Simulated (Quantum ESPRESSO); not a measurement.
# Band extrema and thermoelectric coefficients of BeSe, part 4 of 5

Wanted: the gap, valleys, effective masses and constant-relaxation-time transport of BeSe.

Quantum ESPRESSO 7.5; DFT LDA, scalar-relativistic, plane waves, GBRV ultrasoft pseudopotentials.

So far, gap on the ground-state mesh (eV): step 2 (a first look on a coarse mesh) 2.37; step 3 (relaxation) 2.39. The relaxed cell has a = 5.085 Å (conventional setting).

The database entry behind the starting cell differs from later determinations by our own check (about 1.3 % short), so it need not match the best structure at ambient conditions.

### Step 6. Bands along a path

Eigenvalues along a path through the zone show the dispersion between the points of the mesh.

A path through the symmetry points, for the eye.

Input file bands.in:

```
&control
  verbosity = 'high'
   calculation = 'bands'
   prefix = 'x'
   outdir = './tmp'
   pseudo_dir = './pseudo'
/
&system
  nbnd = 13
   ibrav = 0
   nat = 2
   ntyp = 2
   ecutwfc = 45.0
   ecutrho = 270.0
   occupations = 'fixed'
/
&electrons
  diago_full_acc = .true.
  diago_thr_init = 1.0d-9
   conv_thr = 1.0d-12
   mixing_beta = 0.7
   electron_maxstep = 100
/
ATOMIC_SPECIES
 Be      9.0122  Be.upf
 Se     78.9710  Se.upf
CELL_PARAMETERS angstrom
     0.000000000    2.542290231    2.542290231
     2.542290231    0.000000000    2.542290231
     2.542290231    2.542290231    0.000000000
ATOMIC_POSITIONS crystal
 Be     0.000000000   0.000000000   0.000000000
 Se     0.250000000   0.250000000   0.250000000
K_POINTS crystal
 50
   0.000000000  0.000000000  0.000000000 1
  -0.062500000 -0.062500000  0.000000000 1
  -0.125000000 -0.125000000  0.000000000 1
  -0.187500000 -0.187500000  0.000000000 1
  -0.250000000 -0.250000000  0.000000000 1
  -0.312500000 -0.312500000  0.000000000 1
  -0.375000000 -0.375000000  0.000000000 1
  -0.437500000 -0.437500000  0.000000000 1
      [... 42 more points cut here ...]
```

Command:

```sh
$ OMP_NUM_THREADS=1 mpirun -n 4 pw.x -nk 4 -in bands.in > bands.out
```

Output:

```text
[banner, memory and clock lines left out]
Program PWSCF v.7.5

     Atomic positions and unit cell read from directory:
     ./tmp/x.save/

     Message from routine setup:
     using ibrav=0 with symmetry is DISCOURAGED, use correct ibrav instead

     G-vector sticks info

     bravais-lattice index     =            0
     lattice parameter (alat)  =       6.7942  a.u.
     unit-cell volume          =     221.7696 (a.u.)^3
     number of atoms/cell      =            2
     number of atomic types    =            2
     number of electrons       =        10.00
     number of Kohn-Sham states=           13
     kinetic-energy cutoff     =      45.0000  Ry
     charge density cutoff     =     270.0000  Ry
     Exchange-correlation= SLA  PZ   NOGX NOGC
                           (   1   1   0   0   0   0   0)

     celldm(1)=   6.794210  celldm(2)=   0.000000  celldm(3)=   0.000000
     celldm(4)=   0.000000  celldm(5)=   0.000000  celldm(6)=   0.000000

     crystal axes: (cart. coord. in units of alat)
               a(1) = (   0.000000   0.707107   0.707107 )
               a(2) = (   0.707107   0.000000   0.707107 )
               a(3) = (   0.707107   0.707107   0.000000 )

     reciprocal axes: (cart. coord. in units 2 pi/alat)
               b(1) = ( -0.707107  0.707107  0.707107 )
               b(2) = (  0.707107 -0.707107  0.707107 )
               b(3) = (  0.707107  0.707107 -0.707107 )

     PseudoPot. # 1 for Be read from file:
     ./pseudo/Be.upf
     Pseudo is Ultrasoft, Zval =  4.0
     Using radial grid of  769 points,  6 beta functions with:
                l(1) =   0
                l(2) =   0
                l(3) =   0
                l(4) =   1
                l(5) =   1
                l(6) =   2
     Q(r) pseudized with 10 coefficients,  rinner =    1.000   1.000   1.000
                                                       1.000   1.000

     PseudoPot. # 2 for Se read from file:
     ./pseudo/Se.upf
     Pseudo is Ultrasoft + core correction, Zval =  6.0
     Using radial grid of  877 points,  6 beta functions with:
                l(1) =   0
                l(2) =   0
                l(3) =   1
                l(4) =   1
                l(5) =   2
                l(6) =   2
     Q(r) pseudized with  8 coefficients,  rinner =    1.300   1.300   1.300
                                                       1.300   1.300

     atomic species   valence    mass     pseudopotential
     Be                4.00     9.01220     Be( 1.00)
     Se                6.00    78.97100     Se( 1.00)

     24 Sym. Ops. (no inversion) found

   Cartesian axes

     site n.     atom                  positions (alat units)
         1        Be     tau(   1) = (   0.0000000   0.0000000   0.0000000  )
         2        Se     tau(   2) = (   0.3535534   0.3535534   0.3535534  )

   Crystallographic axes

     site n.     atom                  positions (cryst. coord.)
         1        Be     tau(   1) = (  0.0000000  0.0000000  0.0000000  )
         2        Se     tau(   2) = (  0.2500000  0.2500000  0.2500000  )

     number of k points=    50
                       cart. coord. in units 2pi/alat
        k(    1) = (   0.0000000   0.0000000   0.0000000), wk =   0.0400000
        k(    2) = (   0.0000000   0.0000000  -0.0883883), wk =   0.0400000
        k(    3) = (   0.0000000   0.0000000  -0.1767767), wk =   0.0400000
        k(    4) = (  -0.0000000   0.0000000  -0.2651650), wk =   0.0400000
        k(    5) = (   0.0000000   0.0000000  -0.3535534), wk =   0.0400000
        k(    6) = (   0.0000000  -0.0000000  -0.4419417), wk =   0.0400000
        [...]

                       cryst. coord.
        k(    1) = (   0.0000000   0.0000000   0.0000000), wk =   0.0400000
        k(    2) = (  -0.0625000  -0.0625000   0.0000000), wk =   0.0400000
        k(    3) = (  -0.1250000  -0.1250000   0.0000000), wk =   0.0400000
        k(    4) = (  -0.1875000  -0.1875000   0.0000000), wk =   0.0400000
        k(    5) = (  -0.2500000  -0.2500000   0.0000000), wk =   0.0400000
        k(    6) = (  -0.3125000  -0.3125000   0.0000000), wk =   0.0400000
        [...]

     Dense  grid:    16529 G-vectors     FFT dimensions: (  36,  36,  36)

     Smooth grid:     9185 G-vectors     FFT dimensions: (  30,  30,  30)

     Dynamical RAM for                 wfc:       0.22 MB

     Dynamical RAM for     wfc (w. buffer):       0.22 MB

     Dynamical RAM for           str. fact:       0.50 MB

     Dynamical RAM for           local pot:       0.00 MB

     Dynamical RAM for          nlocal pot:       0.55 MB

     Dynamical RAM for                qrad:       2.64 MB

     Dynamical RAM for          rho,v,vnew:       1.82 MB

     Dynamical RAM for           G-vectors:       1.02 MB

     Dynamical RAM for          h,s,v(r/c):       0.03 MB

     Dynamical RAM for          <psi|beta>:       0.01 MB

     Dynamical RAM for                 psi:       0.45 MB

     Dynamical RAM for                hpsi:       0.45 MB

     Dynamical RAM for                spsi:       0.45 MB

     Dynamical RAM for      wfcinit/wfcrot:       0.45 MB

     Dynamical RAM for           addusdens:      11.98 MB

     The potential is recalculated from file :
     ./tmp/x.save/charge-density

     Starting wfcs are    9 randomized atomic wfcs +    4 random wfcs

     Band Structure Calculation
     Davidson diagonalization with overlap

     Computing kpt #:     1  of    13 on this pool

     Computing kpt #:     2  of    13 on this pool

     Computing kpt #:     3  of    13 on this pool

     Computing kpt #:     4  of    13 on this pool

     Computing kpt #:     5  of    13 on this pool

     Computing kpt #:     6  of    13 on this pool

     Computing kpt #:     7  of    13 on this pool

     Computing kpt #:     8  of    13 on this pool

     Computing kpt #:     9  of    13 on this pool

     Computing kpt #:    10  of    13 on this pool

     Computing kpt #:    11  of    13 on this pool

     Computing kpt #:    12  of    13 on this pool

     Computing kpt #:    13  of    13 on this pool

     ethr =  1.00E-09,  avg # of iterations = 48.8

     End of band structure calculation

          k = 0.0000 0.0000 0.0000 (  1139 PWs)   bands (ev):

   -92.2814  -8.4724   5.5964   5.5964   5.5964  10.0196  10.5383  10.5383
    10.5383  17.6562  18.3175  18.3175  20.1319

          k = 0.0000 0.0000-0.0884 (  1127 PWs)   bands (ev):

   -92.2814  -8.4181   5.2465   5.4049   5.4049  10.1325  10.7200  10.8194
    10.8194  17.1276  17.9294  18.4017  20.2947

          k = 0.0000 0.0000-0.1768 (  1151 PWs)   bands (ev):

   -92.2814  -8.2584   4.4463   4.9417   4.9417   9.9698  11.4470  11.5482
    11.5482  15.7136  18.4216  18.6539  20.7844

          k =-0.0000 0.0000-0.2652 (  1134 PWs)   bands (ev):

   -92.2814  -8.0037   3.5070   4.3875   4.3875   9.6321  11.8694  12.5362
    12.5362  15.1054  19.0726  19.1428  21.6020

     [... levels at further points cut ...]
          k = 0.0000 0.0000-0.7071 (  1138 PWs)   bands (ev):

   -92.2814  -6.5687   0.3496   2.8000   2.8000   7.9881   9.7357  17.4600
    17.4600  20.4732  20.4768  22.1841  22.1841

     XML data file, pseudopotentials, collected wavefunctions
```

Run time: 4.5 s. Hardware: 4 MPI ranks of Arm Neoverse V2, shared host; peak memory 0.09 GiB.

The electronic bands at the labelled points (eV, zero at the Fermi or highest occupied level of the dense run; v1 is the highest filled band, c1 the lowest empty one):

| point | v3 | v2 | v1 | c1 | c2 | c3 | c4 |
| --- | --- | --- | --- | --- | --- | --- | --- |
| Γ | 0.00 | 0.00 | 0.00 | 4.42 | 4.94 | 4.94 | 4.94 |
| halfway | -3.02 | -1.74 | -1.74 | 3.63 | 5.77 | 8.06 | 8.06 |
| X | -5.25 | -2.80 | -2.80 | 2.39 | 4.14 | 11.86 | 11.86 |
| halfway | -5.12 | -3.36 | -2.68 | 2.91 | 4.78 | 11.19 | 11.29 |
| U | -4.79 | -4.25 | -2.34 | 3.60 | 6.81 | 9.79 | 10.15 |
| jump to K | -4.79 | -4.25 | -2.34 | 3.60 | 6.81 | 9.79 | 10.15 |
| halfway | -3.78 | -2.31 | -0.66 | 5.33 | 6.13 | 6.58 | 7.84 |
| Γ | 0.00 | 0.00 | 0.00 | 4.42 | 4.94 | 4.94 | 4.94 |
| halfway | -3.55 | -0.66 | -0.66 | 4.49 | 5.87 | 5.87 | 8.44 |
| L | -5.95 | -1.13 | -1.13 | 4.38 | 5.91 | 5.91 | 9.87 |
| halfway | -5.43 | -2.98 | -1.98 | 5.37 | 5.74 | 8.43 | 9.75 |
| W | -4.51 | -4.03 | -3.50 | 6.06 | 7.11 | 7.26 | 8.23 |
| halfway | -5.01 | -3.30 | -3.18 | 3.65 | 5.19 | 10.07 | 10.65 |
| X | -5.25 | -2.80 | -2.80 | 2.39 | 4.14 | 11.86 | 11.86 |

The electronic bands as a text plot (rows in eV, shown from -6.0 to 4.9 only):

```
    4.7 |++       +    +    ++     +++++++++      +++       + +
    4.3 |+ +++     ++++    +          ++    ++++++             ++
    3.8 |     ++          +                                  +
    3.4 |       ++       +                                    +
    2.9 |         +    ++                                      +
    2.4 |          ++++                                         +
    2.0 |
    1.5 |
    1.1 |
    0.6 |
    0.2 |*                           ***
   -0.3 | *                      *****  ****
   -0.7 |  **                   *  ***      ***
   -1.2 |  ***                **         **    ******
   -1.6 |     **            **   ****               **
   -2.1 |    *  **         *    *                     *
   -2.5 |         *** *****                *         * *
   -3.0 |     **     **       ** **                   * *    ****
   -3.5 |              **                   *          * *****
   -3.9 |       **       *  **  *                       *****
   -4.4 |         *       **  **             **          ***
   -4.8 |                *****                          *   **
   -5.3 |          ******                      *      **      ***
   -5.7 |                                       ******
         Γ           X  U|K            Γ         L        W     X
```

The path shows an indirect gap of 2.39 eV (valence top at Γ, conduction bottom at X). The least direct gap is 4.42 eV.

### Step 7. Effective masses

Central differences along 13 directions give the curvature at each extremum. Two step lengths are used, which the caption names.

bands.in: that of step 6 with these lines changed.

```diff
@@ -34,11 +34,11 @@
 K_POINTS crystal
- 50
-   0.000000000  0.000000000  0.000000000 1
-  -0.062500000 -0.062500000  0.000000000 1
-  -0.125000000 -0.125000000  0.000000000 1
-  -0.187500000 -0.187500000  0.000000000 1
-  -0.250000000 -0.250000000  0.000000000 1
-  -0.312500000 -0.312500000  0.000000000 1
-  -0.375000000 -0.375000000  0.000000000 1
-  -0.437500000 -0.437500000  0.000000000 1
-      [... 42 more points cut here ...]
+ 106
+   0.000000000 -0.500000000 -0.500000000 1
+   0.000000000 -0.483815278 -0.483815278 1
+   0.016184722 -0.500000000 -0.483815278 1
+   0.016184722 -0.483815278 -0.500000000 1
+   0.011444327 -0.488555673 -0.477111346 1
+  -0.011444327 -0.488555673 -0.500000000 1
+   0.011444327 -0.477111346 -0.488555673 1
+  -0.011444327 -0.500000000 -0.488555673 1
+      [... 98 more points cut here ...]
```

Output:

```text
[banner, memory and clock lines left out]
Program PWSCF v.7.5

     Atomic positions and unit cell read from directory:
     ./tmp/x.save/

     Message from routine setup:
     using ibrav=0 with symmetry is DISCOURAGED, use correct ibrav instead

     G-vector sticks info

     bravais-lattice index     =            0
     lattice parameter (alat)  =       6.7942  a.u.
     unit-cell volume          =     221.7696 (a.u.)^3
     number of atoms/cell      =            2
     number of atomic types    =            2
     number of electrons       =        10.00
     number of Kohn-Sham states=           13
     kinetic-energy cutoff     =      45.0000  Ry
     charge density cutoff     =     270.0000  Ry
     Exchange-correlation= SLA  PZ   NOGX NOGC
                           (   1   1   0   0   0   0   0)

     celldm(1)=   6.794210  celldm(2)=   0.000000  celldm(3)=   0.000000
     celldm(4)=   0.000000  celldm(5)=   0.000000  celldm(6)=   0.000000

     crystal axes: (cart. coord. in units of alat)
               a(1) = (   0.000000   0.707107   0.707107 )
               a(2) = (   0.707107   0.000000   0.707107 )
               a(3) = (   0.707107   0.707107   0.000000 )

     reciprocal axes: (cart. coord. in units 2 pi/alat)
               b(1) = ( -0.707107  0.707107  0.707107 )
               b(2) = (  0.707107 -0.707107  0.707107 )
               b(3) = (  0.707107  0.707107 -0.707107 )

     PseudoPot. # 1 for Be read from file:
     ./pseudo/Be.upf
     Pseudo is Ultrasoft, Zval =  4.0
     Using radial grid of  769 points,  6 beta functions with:
                l(1) =   0
                l(2) =   0
                l(3) =   0
                l(4) =   1
                l(5) =   1
                l(6) =   2
     Q(r) pseudized with 10 coefficients,  rinner =    1.000   1.000   1.000
                                                       1.000   1.000

     PseudoPot. # 2 for Se read from file:
     ./pseudo/Se.upf
     Pseudo is Ultrasoft + core correction, Zval =  6.0
     Using radial grid of  877 points,  6 beta functions with:
                l(1) =   0
                l(2) =   0
                l(3) =   1
                l(4) =   1
                l(5) =   2
                l(6) =   2
     Q(r) pseudized with  8 coefficients,  rinner =    1.300   1.300   1.300
                                                       1.300   1.300

     atomic species   valence    mass     pseudopotential
     Be                4.00     9.01220     Be( 1.00)
     Se                6.00    78.97100     Se( 1.00)

     24 Sym. Ops. (no inversion) found

   Cartesian axes

     site n.     atom                  positions (alat units)
         1        Be     tau(   1) = (   0.0000000   0.0000000   0.0000000  )
         2        Se     tau(   2) = (   0.3535534   0.3535534   0.3535534  )

   Crystallographic axes

     site n.     atom                  positions (cryst. coord.)
         1        Be     tau(   1) = (  0.0000000  0.0000000  0.0000000  )
         2        Se     tau(   2) = (  0.2500000  0.2500000  0.2500000  )

     number of k points=   106
                       cart. coord. in units 2pi/alat
        k(    1) = (  -0.7071068   0.0000000   0.0000000), wk =   0.0188679
        k(    2) = (  -0.6842181   0.0000000  -0.0000000), wk =   0.0188679
        k(    3) = (  -0.7071068   0.0228887  -0.0000000), wk =   0.0188679
        k(    4) = (  -0.7071068   0.0000000   0.0228887), wk =   0.0188679
        k(    5) = (  -0.6909221   0.0161847  -0.0000000), wk =   0.0188679
        k(    6) = (  -0.6909221  -0.0161847  -0.0000000), wk =   0.0188679
        [...]

                       cryst. coord.
        k(    1) = (   0.0000000  -0.5000000  -0.5000000), wk =   0.0188679
        k(    2) = (  -0.0000000  -0.4838153  -0.4838153), wk =   0.0188679
        k(    3) = (   0.0161847  -0.5000000  -0.4838153), wk =   0.0188679
        k(    4) = (   0.0161847  -0.4838153  -0.5000000), wk =   0.0188679
        k(    5) = (   0.0114443  -0.4885557  -0.4771113), wk =   0.0188679
        k(    6) = (  -0.0114443  -0.4885557  -0.5000000), wk =   0.0188679
        [...]

     Dense  grid:    16529 G-vectors     FFT dimensions: (  36,  36,  36)

     Smooth grid:     9185 G-vectors     FFT dimensions: (  30,  30,  30)

     Dynamical RAM for                 wfc:       0.22 MB

     Dynamical RAM for     wfc (w. buffer):       0.22 MB

     Dynamical RAM for           str. fact:       0.50 MB

     Dynamical RAM for           local pot:       0.00 MB

     Dynamical RAM for          nlocal pot:       0.55 MB

     Dynamical RAM for                qrad:       2.64 MB

     Dynamical RAM for          rho,v,vnew:       1.82 MB

     Dynamical RAM for           G-vectors:       1.02 MB

     Dynamical RAM for          h,s,v(r/c):       0.03 MB

     Dynamical RAM for          <psi|beta>:       0.01 MB

     Dynamical RAM for                 psi:       0.45 MB

     Dynamical RAM for                hpsi:       0.45 MB

     Dynamical RAM for                spsi:       0.45 MB

     Dynamical RAM for      wfcinit/wfcrot:       0.45 MB

     Dynamical RAM for           addusdens:      11.98 MB

     The potential is recalculated from file :
     ./tmp/x.save/charge-density

     Starting wfcs are    9 randomized atomic wfcs +    4 random wfcs

     Band Structure Calculation
     Davidson diagonalization with overlap

     Computing kpt #:     1  of    27 on this pool

     Computing kpt #:     2  of    27 on this pool

     Computing kpt #:     3  of    27 on this pool

     Computing kpt #:     4  of    27 on this pool

     Computing kpt #:     5  of    27 on this pool

     Computing kpt #:     6  of    27 on this pool

     Computing kpt #:     7  of    27 on this pool

     Computing kpt #:     8  of    27 on this pool

     Computing kpt #:     9  of    27 on this pool

     Computing kpt #:    10  of    27 on this pool

     Computing kpt #:    11  of    27 on this pool

     Computing kpt #:    12  of    27 on this pool

     Computing kpt #:    13  of    27 on this pool

     Computing kpt #:    14  of    27 on this pool

     Computing kpt #:    15  of    27 on this pool

     Computing kpt #:    16  of    27 on this pool

[...]
Computing kpt #:    20  of    27 on this pool

     Computing kpt #:    21  of    27 on this pool

     Computing kpt #:    22  of    27 on this pool

     Computing kpt #:    23  of    27 on this pool

     Computing kpt #:    24  of    27 on this pool

     Computing kpt #:    25  of    27 on this pool

     Computing kpt #:    26  of    27 on this pool

     Computing kpt #:    27  of    27 on this pool

     ethr =  1.00E-09,  avg # of iterations = 58.8

     End of band structure calculation

          k =-0.7071 0.0000 0.0000 (  1138 PWs)   bands (ev):

   -92.2814  -6.5687   0.3496   2.8000   2.8000   7.9881   9.7357  17.4600
    17.4600  20.4732  20.4768  22.1841  22.1841

          k =-0.6842 0.0000-0.0000 (  1130 PWs)   bands (ev):

   -92.2813  -6.5759   0.3616   2.8047   2.8047   7.9954   9.7417  17.4263
    17.4263  20.2950  20.6283  22.2248  22.2248

          k =-0.7071 0.0229-0.0000 (  1126 PWs)   bands (ev):

   -92.2813  -6.5683   0.3538   2.7899   2.7910   8.0117   9.7550  17.4294
    17.4419  20.4248  20.4294  22.0964  22.2116

          k =-0.7071 0.0000 0.0229 (  1126 PWs)   bands (ev):

   -92.2813  -6.5683   0.3538   2.7899   2.7910   8.0117   9.7550  17.4294
    17.4419  20.4248  20.4294  22.0964  22.2116

     [... levels at further points cut ...]
          k = 0.0099-0.0099-0.0099 (  1139 PWs)   bands (ev):

   -92.2814  -8.4703   5.5731   5.5932   5.5932  10.0286  10.5436  10.5436
    10.5531  17.6585  18.2882  18.2882  20.1251

     XML data file, pseudopotentials, collected wavefunctions
```

It took 7.8 s on 4 MPI ranks; peak memory 0.09 GiB.

This step gave:

| Property | Result |
| --- | --- |
| gap | 2.392 eV |
| least direct gap at the extrema | 4.423 eV |

Principal masses from central differences at 0.008 and 0.03 1/Å; none where several bands meet, where no mass tensor could be fitted or where the gap at the point is too small for a parabola; 0.04 and 0.08 1/Å away from Γ, extrapolated to zero step, since the plane-wave count jumps with k. Band extrema:

| band | point | k1 | k2 | k3 | valleys in the zone | degeneracy | E - E_VBM (eV) | direct gap there (eV) | m1 (m_e) | m2 (m_e) | m3 (m_e) | DOS mass of one valley (m_e) | conductivity mass (m_e) | non-parabolicity (1/eV) |
| --- | --- | --- | --- | --- | --- | --- | --- | --- | --- | --- | --- | --- | --- | --- |
| conduction | X | 0 | -0.5 | -0.5 | 3 | 1 | 2.392 | 5.188 | 0.257 | 0.257 | 0.832 | 0.38 | 0.334 | - |
| valence | Γ | 0 | 0 | 0 | 1 | 3 | 0 | 4.423 | - | - | - | - | - | - |

Cartesian directions of the cell. Directional masses, by row:

| band | point | branch from the edge | offset from the edge (eV) | m along 100 (m_e) | m along 010 (m_e) | m along 001 (m_e) | m along 110 (m_e) | m along 101 (m_e) | m along 011 (m_e) | m along 111 (m_e) |
| --- | --- | --- | --- | --- | --- | --- | --- | --- | --- | --- |
| conduction | X | 1 | 0 | 0.832 | 0.257 | 0.257 | 0.393 | 0.393 | 0.257 | 0.334 |
| valence | Γ | 1 | 0 | 0.445 | 0.445 | 0.445 | 3.47 | 3.47 | 3.47 | 1.06 |
| valence | Γ | 2 | 0 | 0.445 | 0.445 | 0.445 | 0.445 | 0.445 | 0.445 | 1.06 |
| valence | Γ | 3 | 0 | 0.237 | 0.237 | 0.237 | 0.162 | 0.162 | 0.162 | 0.146 |

The band alignment (eV, zero at the valence-band maximum):

|  | energy (eV) |
| --- | --- |
| conduction X | 2.39 |
| valence Γ | 0.00 |
| valence Γ | 0.00 |
| valence Γ | 0.00 |

The refined gap is 2.392 eV, within a few meV of the value on the ground-state mesh. The valence top is threefold here, which spin–orbit coupling would split.

[end of part 4 of 5]

[Launcher and loader lines and one remark on files are left out of these logs.]

[Logs are printed without paths, hosts, clocks, repeated set-up lines and the standing remarks that a program may print on its own settings, such as how far it seeks lower states.]

[Hosts, paths, dates, database ids (printed as entryN), source tags and the programs' standing remarks are cut or masked in the printed files.]
